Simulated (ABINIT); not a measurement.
# Beyond one shot: Rb3Sb (Fm-3m), part 2 of 3

Wanted: G0W0 and self-consistent gaps of Rb3Sb (Fm-3m), with the cost of the cycles.

ABINIT 10.8.3; LDA and many-body steps on it, plane waves. Known limits of the many-body steps: not at the basis limit; mesh may overstate the screening; screening runs away on this mesh; no spin-orbit coupling; coarse k mesh.

So far. Step 5 (evGW0, cycle 1): Against G0W0 in ABINIT (2×2×2 mesh, 140 bands, screening to 106.1 eV, Godby-Needs plasmon pole), the gap moves by +0.161 eV. This first cycle still uses the starting levels; it takes the full correction, at all points of the mesh, and its linearised value is 0.896 eV. Step 6 (evGW0, cycle 2): Against the cycle before, the gap moves by −0.089 eV.

## (7) evGW0, cycle 3

Level of this step: evGW0 on LDA, plane waves, norm-conserving pseudopotentials (ABINIT).

run.abi

```
acell 3*1.0 Angstrom
rprim 
  0.000000000000 4.431586290100 4.431586290100
  4.431586290100 0.000000000000 4.431586290100
  4.431586290100 4.431586290100 0.000000000000
ntypat 2
znucl 37 51
natom 4
typat 1 1 1 2
xred 
  0.000000000000 0.000000000000 0.000000000000
  0.750000000000 0.750000000000 0.750000000000
  0.250000000000 0.250000000000 0.250000000000
  0.500000000000 0.500000000000 0.500000000000
pp_dirpath "pseudos"
pseudos "Rb.upf, Sb.upf"
ecut 40
ngkpt 2 2 2
nshiftk 1
shiftk 0 0 0
kptopt 1
chksymbreak 0
istwfk *1
occopt 1
irdwfk 1
optdriver 4
nband 140
gwcalctyp 10
ecutsigx 40
symsigma 1
nkptgw 3
kptgw 
  0.0000000000 0.0000000000 0.0000000000
  0.5000000000 0.0000000000 0.0000000000
  0.5000000000 0.5000000000 0.0000000000
bdgw 
  22 31
  22 31
  22 31
ecuteps 3.9
irdscr 1
ppmodel 1
irdqps 1
indata_prefix "in"
outdata_prefix "out"
tmpdata_prefix "tmp"
```

On the command line:

```sh
$ OMP_NUM_THREADS=1 mpirun -n 8 abinit run.abi > log
```

The log of the run:

```text
.Version 10.8.3 of ABINIT. v10.8.2 released Aug 2026.

 Symmetries : space group Fm -3 m (#225); Bravais cF (face-center cubic)
[... echo of the input left out ...]
== DATASET  1 ==================================================================
-   mpi_nproc: 8, omp_nthreads: 1 (-1 if OMP is not activated)

--- !DatasetInfo
iteration_state: {dtset: 1, }
dimensions: {natom: 4, nkpt: 3, mband: 140, nsppol: 1, nspinor: 1, nspden: 1, mpw: 14211, }
cutoff_energies: {ecut:  40.0, pawecutdg:  -1.0, }
[...]
Convergence of QP corrections
 >>>>> For spin  1 <<<<<
.  kptgw no:  1; Maximum DeltaE = (   0.000   0.000) for band index:  1
.  kptgw no:  2; Maximum DeltaE = (     NaN     NaN) for band index:  1
.  kptgw no:  3; Maximum DeltaE = (   0.000   0.000) for band index:  1

== END DATASET(S) ==============================================================
================================================================================

 -outvars: echo values of variables after computation  --------
           etotal      0.0000000000E+00
            nband         140
             nkpt           3
          spgroup         225
 [... the other variables as echoed above ...]

 Calculation completed.
```

The job ended after 20 s (8 MPI ranks of Arm Neoverse V2, shared host; peak memory 3.6 GiB).

Numbers from this step:

```
quasiparticle gap on the points computed              : 0.98 eV
gap of the density functional on the mesh             : 0.2743 eV
k of the valence top                                  : 0.5, 0.5, 0
k of the conduction bottom                            : 0, 0, 0
least direct quasiparticle gap on the computed points : 1.13 eV
```

Against the cycle before, the gap moves by +0.012 eV.

## (8) evGW0, cycle 4

run.abi is that of step 7.

The log of the run:

```text
.Version 10.8.3 of ABINIT. v10.8.2 released Aug 2026.

 Symmetries : space group Fm -3 m (#225); Bravais cF (face-center cubic)
[... echo of the input left out ...]
== DATASET  1 ==================================================================
-   mpi_nproc: 8, omp_nthreads: 1 (-1 if OMP is not activated)

--- !DatasetInfo
iteration_state: {dtset: 1, }
dimensions: {natom: 4, nkpt: 3, mband: 140, nsppol: 1, nspinor: 1, nspden: 1, mpw: 14211, }
cutoff_energies: {ecut:  40.0, pawecutdg:  -1.0, }
[...]
Convergence of QP corrections
 >>>>> For spin  1 <<<<<
.  kptgw no:  1; Maximum DeltaE = (   0.000   0.000) for band index:  1
.  kptgw no:  2; Maximum DeltaE = (     NaN     NaN) for band index:  1
.  kptgw no:  3; Maximum DeltaE = (   0.000   0.000) for band index:  1

== END DATASET(S) ==============================================================
================================================================================

 -outvars: echo values of variables after computation  --------
           etotal      0.0000000000E+00
            nband         140
             nkpt           3
          spgroup         225
 [... the other variables as echoed above ...]

 Calculation completed.
```

It took 20 s on 8 MPI ranks; peak memory 3.6 GiB; 2.7 min of CPU time.

Numbers from this step:

```yaml
quasiparticle_gap_on_the_points_computed: 0.9710 eV
gap_of_the_density_functional_on_the_mesh: 0.2743 eV
k_of_the_valence_top: 0.5, 0.5, 0
k_of_the_conduction_bottom: 0, 0, 0
least_direct_quasiparticle_gap_on_the_computed_points: 1.122 eV
```

Against the cycle before, the gap moves by −0.009 eV.

## (9) Screening, 2×2×2 mesh, 140 bands, screening to 106.1 eV

This step: RPA screening on LDA, plane waves, norm-conserving pseudopotentials.

run.abi, as its differences from that of step 8:

```diff
@@ -25,20 +25,13 @@
 irdwfk 1
-optdriver 4
+optdriver 3
 nband 140
+ecuteps 3.9
+inclvkb 2
+awtr 1
+symchi 1
 gwcalctyp 10
-ecutsigx 40
-symsigma 1
-nkptgw 3
-kptgw 
-  0.0000000000 0.0000000000 0.0000000000
-  0.5000000000 0.0000000000 0.0000000000
-  0.5000000000 0.5000000000 0.0000000000
-bdgw 
-  22 31
-  22 31
-  22 31
-ecuteps 3.9
-irdscr 1
-ppmodel 1
-irdqps 1
+mbpt_sciss 0.635 eV
+nqptdm 1
+qptdm 
+  0 0 0
 indata_prefix "in"
```

The log of the run:

```text
.Version 10.8.3 of ABINIT. v10.8.2 released Aug 2026.

 Symmetries : space group Fm -3 m (#225); Bravais cF (face-center cubic)
[... echo of the input left out ...]
== DATASET  1 ==================================================================
-   mpi_nproc: 8, omp_nthreads: 1 (-1 if OMP is not activated)

--- !DatasetInfo
iteration_state: {dtset: 1, }
dimensions: {natom: 4, nkpt: 3, mband: 140, nsppol: 1, nspinor: 1, nspden: 1, mpw: 14211, }
cutoff_energies: {ecut:  40.0, pawecutdg:  -1.0, }
electrons: {nelect:   5.00000000E+01, charge:   0.00000000E+00, occopt:   1.00000000E+00, tsmear:   1.00000000E-02, }

 SCREENING: Calculation of the susceptibility and dielectric matrices

 Based on a program developped by R.W. Godby, V. Olevano, G. Onida, and L. Reining.
 Incorporated in ABINIT by V. Olevano, G.-M. Rignanese, and M. Torrent.
.Using double precision arithmetic ; gwpc =  8

[... cell and pseudopotentials left out ...]
--------------------------------------------------------------------------------

 ==== K-mesh for the wavefunctions ====
 Number of points in the irreducible wedge :     3
[... list of points left out ...]
 Together with 48 symmetry operations and time-reversal symmetry
 yields     8 points in the full Brillouin Zone.

 ==== Q-mesh for the screening function ====
 Number of points in the irreducible wedge :     3
[... list of points left out ...]
 Together with 48 symmetry operations and time-reversal symmetry
 yields     8 points in the full Brillouin Zone.

 setmesh: FFT mesh size selected  =    45x   45x   45
          total number of points  =        91125

 vcoul_init : cutoff-mode = AUXILIARY_FUNCTION
 q-points for optical limit:   1
     1)      0.000010    0.000020    0.000030

 Dielectric matrix will be calculated only for some
 selected q points provided by the user through the input variables
 nqptdm and qptdm

- screening: taking advantage of time-reversal symmetry
- Maximum band index for partially occupied states nbvw = 25
- Remaining bands to be divided among processors   nbcw = 115
- Number of bands treated by each node ~14

 rdqps: reading QP wavefunctions of the previous step
        looking for file in_QPS
 file not found, 1st iteration initialized with KS eigenelements

 screening : performing a first self-consistency
 update of the energies in W by a scissor operator
 applying a scissor operator of [eV] :   0.635

 Number of electrons calculated from density =   50.0000; Expected =   50.0000
 average of density, n =  0.042566
 r_s =    1.7767
 omega_plasma =   19.9016 [eV]

 calculating chi0 at frequencies [eV] :
  1    0.000000E+00    0.000000E+00
  2    0.000000E+00    1.990162E+01

--------------------------------------------------------------------------------
  q-point number  1        q = ( 0.000000, 0.000000, 0.000000) [r.l.u.]
--------------------------------------------------------------------------------
[... chi0 elements left out ...]
 For q-point:  0.000010 0.000020 0.000030
  dielectric constant =  54.1285
  dielectric constant without local fields =  60.3796

  Average fulfillment of the sum rule on Im[epsilon] for q-point    1 :     58.35  [%]
[... wings left out ...]
== END DATASET(S) ==============================================================
================================================================================

 -outvars: echo values of variables after computation  --------
           etotal      0.0000000000E+00
            nband         140
             nkpt           3
          spgroup         225
 [... the other variables as echoed above ...]

 Calculation completed.
```

Elapsed: 12 s, on 8 MPI ranks; peak memory 2.8 GiB; 97 s of CPU time.

Numbers from this step:

- ε∞ with local fields, on this mesh, along the program's q direction: 54.13
- the same without local fields: 60.38
- plasma frequency: 19.90 eV
- plane waves in the screening matrix: 411

This screening uses the functional's bands under a rigid shift, the mean opening of the cycle before.

## (10) Screening, 2×2×2 mesh, 140 bands, screening to 106.1 eV

This step: RPA screening on LDA from quasiparticle energies, plane waves, norm-conserving pseudopotentials.

run.abi, as its differences from that of step 9:

```diff
@@ -31,7 +31,8 @@
 symchi 1
+irdqps 1
 gwcalctyp 10
-mbpt_sciss 0.635 eV
-nqptdm 1
+nqptdm 2
 qptdm 
-  0 0 0
+  0.5000000000 0.0000000000 0.0000000000
+  0.5000000000 0.5000000000 0.0000000000
 indata_prefix "in"
```

mrgscr.stdin

```
2
merged
q0_SCR
out_SCR
1
```

On the command line:

```sh
$ OMP_NUM_THREADS=1 mpirun -n 8 abinit run.abi > log; mrgscr < mrgscr.stdin
```

The log of the run:

```text
.Version 10.8.3 of ABINIT. v10.8.2 released Aug 2026.

 Symmetries : space group Fm -3 m (#225); Bravais cF (face-center cubic)
[... echo of the input left out ...]
== DATASET  1 ==================================================================
-   mpi_nproc: 8, omp_nthreads: 1 (-1 if OMP is not activated)

--- !DatasetInfo
iteration_state: {dtset: 1, }
dimensions: {natom: 4, nkpt: 3, mband: 140, nsppol: 1, nspinor: 1, nspden: 1, mpw: 14211, }
cutoff_energies: {ecut:  40.0, pawecutdg:  -1.0, }
[...]
q-point number  2        q = ( 0.500000, 0.500000, 0.000000) [r.l.u.]
--------------------------------------------------------------------------------
[... chi0 elements left out ...]
  Average fulfillment of the sum rule on Im[epsilon] for q-point    3 :     61.41  [%]

== END DATASET(S) ==============================================================
================================================================================

 -outvars: echo values of variables after computation  --------
           etotal      0.0000000000E+00
            nband         140
             nkpt           3
          spgroup         225
 [... the other variables as echoed above ...]

 Calculation completed.
```

Run time: 7 s. Hardware: 8 MPI ranks; peak memory 2.6 GiB.

Numbers from this step:

- plasma frequency: 19.90 eV
- plane waves in the screening matrix: 411

This screening reads the quasiparticle levels of the cycle before.

## (11) evGW, cycle 1

This step: evGW on LDA, plane waves, norm-conserving pseudopotentials.

run.abi, as its differences from that of step 10:

```diff
@@ -25,14 +25,20 @@
 irdwfk 1
-optdriver 3
+optdriver 4
 nband 140
-ecuteps 3.9
-inclvkb 2
-awtr 1
-symchi 1
-irdqps 1
 gwcalctyp 10
-nqptdm 2
-qptdm 
+ecutsigx 40
+symsigma 1
+nkptgw 3
+kptgw 
+  0.0000000000 0.0000000000 0.0000000000
   0.5000000000 0.0000000000 0.0000000000
   0.5000000000 0.5000000000 0.0000000000
+bdgw 
+  22 31
+  22 31
+  22 31
+ecuteps 3.9
+irdscr 1
+ppmodel 1
+irdqps 1
 indata_prefix "in"
```

On the command line:

```sh
$ OMP_NUM_THREADS=1 mpirun -n 8 abinit run.abi > log
```

The log of the run:

```text
.Version 10.8.3 of ABINIT. v10.8.2 released Aug 2026.

 Symmetries : space group Fm -3 m (#225); Bravais cF (face-center cubic)
[... echo of the input left out ...]
== DATASET  1 ==================================================================
-   mpi_nproc: 8, omp_nthreads: 1 (-1 if OMP is not activated)

--- !DatasetInfo
iteration_state: {dtset: 1, }
dimensions: {natom: 4, nkpt: 3, mband: 140, nsppol: 1, nspinor: 1, nspden: 1, mpw: 14211, }
cutoff_energies: {ecut:  40.0, pawecutdg:  -1.0, }
[...]
Convergence of QP corrections
 >>>>> For spin  1 <<<<<
.  kptgw no:  1; Maximum DeltaE = (   0.000   0.000) for band index:  8
.  kptgw no:  2; Maximum DeltaE = (     NaN     NaN) for band index:  1
.  kptgw no:  3; Maximum DeltaE = (   0.000   0.000) for band index:  1

== END DATASET(S) ==============================================================
================================================================================

 -outvars: echo values of variables after computation  --------
           etotal      0.0000000000E+00
            nband         140
             nkpt           3
          spgroup         225
 [... the other variables as echoed above ...]

 Calculation completed.
```

The job ended after 20 s (8 MPI ranks; peak memory 3.6 GiB; 2.7 min of CPU time).

This step gave:

```yaml
quasiparticle_gap_on_the_points_computed: 1.023 eV
gap_of_the_density_functional_on_the_mesh: 0.2743 eV
k_of_the_valence_top: 0.5, 0.5, 0
k_of_the_conduction_bottom: 0, 0, 0
least_direct_quasiparticle_gap_on_the_computed_points: 1.172 eV
```

Against G0W0 in ABINIT (2×2×2 mesh, 140 bands, screening to 106.1 eV, Godby-Needs plasmon pole), the gap moves by +0.127 eV.

## (12) Screening, 2×2×2 mesh, 140 bands, screening to 106.1 eV

This step: RPA screening on LDA, plane waves, norm-conserving pseudopotentials.

run.abi, as its differences from that of step 11:

```diff
@@ -25,20 +25,13 @@
 irdwfk 1
-optdriver 4
+optdriver 3
 nband 140
+ecuteps 3.9
+inclvkb 2
+awtr 1
+symchi 1
 gwcalctyp 10
-ecutsigx 40
-symsigma 1
-nkptgw 3
-kptgw 
-  0.0000000000 0.0000000000 0.0000000000
-  0.5000000000 0.0000000000 0.0000000000
-  0.5000000000 0.5000000000 0.0000000000
-bdgw 
-  22 31
-  22 31
-  22 31
-ecuteps 3.9
-irdscr 1
-ppmodel 1
-irdqps 1
+mbpt_sciss 0.696 eV
+nqptdm 1
+qptdm 
+  0 0 0
 indata_prefix "in"
```

The log of the run:

```text
.Version 10.8.3 of ABINIT. v10.8.2 released Aug 2026.

 Symmetries : space group Fm -3 m (#225); Bravais cF (face-center cubic)
[... echo of the input left out ...]
== DATASET  1 ==================================================================
-   mpi_nproc: 8, omp_nthreads: 1 (-1 if OMP is not activated)

--- !DatasetInfo
iteration_state: {dtset: 1, }
dimensions: {natom: 4, nkpt: 3, mband: 140, nsppol: 1, nspinor: 1, nspden: 1, mpw: 14211, }
cutoff_energies: {ecut:  40.0, pawecutdg:  -1.0, }
[...]
[... chi0 elements left out ...]
 For q-point:  0.000010 0.000020 0.000030
  dielectric constant =  51.6623
  dielectric constant without local fields =  57.4826

  Average fulfillment of the sum rule on Im[epsilon] for q-point    1 :     58.50  [%]
[... wings left out ...]
== END DATASET(S) ==============================================================
================================================================================

 -outvars: echo values of variables after computation  --------
           etotal      0.0000000000E+00
            nband         140
             nkpt           3
          spgroup         225
 [... the other variables as echoed above ...]

 Calculation completed.
```

It took 12 s on 8 MPI ranks; peak memory 2.8 GiB.

Numbers from this step:

| Quantity | Value |
| --- | --- |
| ε∞ with local fields, on this mesh, along the program's q direction | 51.66 |
| the same without local fields | 57.48 |
| plasma frequency | 19.90 eV |
| plane waves in the screening matrix | 411 |

This screening uses the functional's bands under a rigid shift, the mean opening of the cycle before.

(Part 2 of 3 ends here.)

[Paths, hosts, dates, memory and timing lines, banners, echoed tables and standing remarks are left out of the program output.]

[Logs are printed without paths, hosts, clocks, repeated set-up lines and the standing remarks that a program may print on its own settings, such as how far it seeks lower states.]

[Runs of the session that timed out or met a known fault of the program may be left out.]

[Hosts, paths, dates, database ids (printed as entryN), source tags and the programs' standing remarks are cut or masked in the printed files.]

[G0W0 gaps are taken among the corrected bands and points alone; a level outside them can change the order at an edge.]

[Where the unnamed code stands beside ABINIT at settings called matched, ABINIT's density can come from a denser mesh and the files from another edition; pairs whose starting gaps differed by over 0.03 eV were left out, so agreement reads better than it is.]
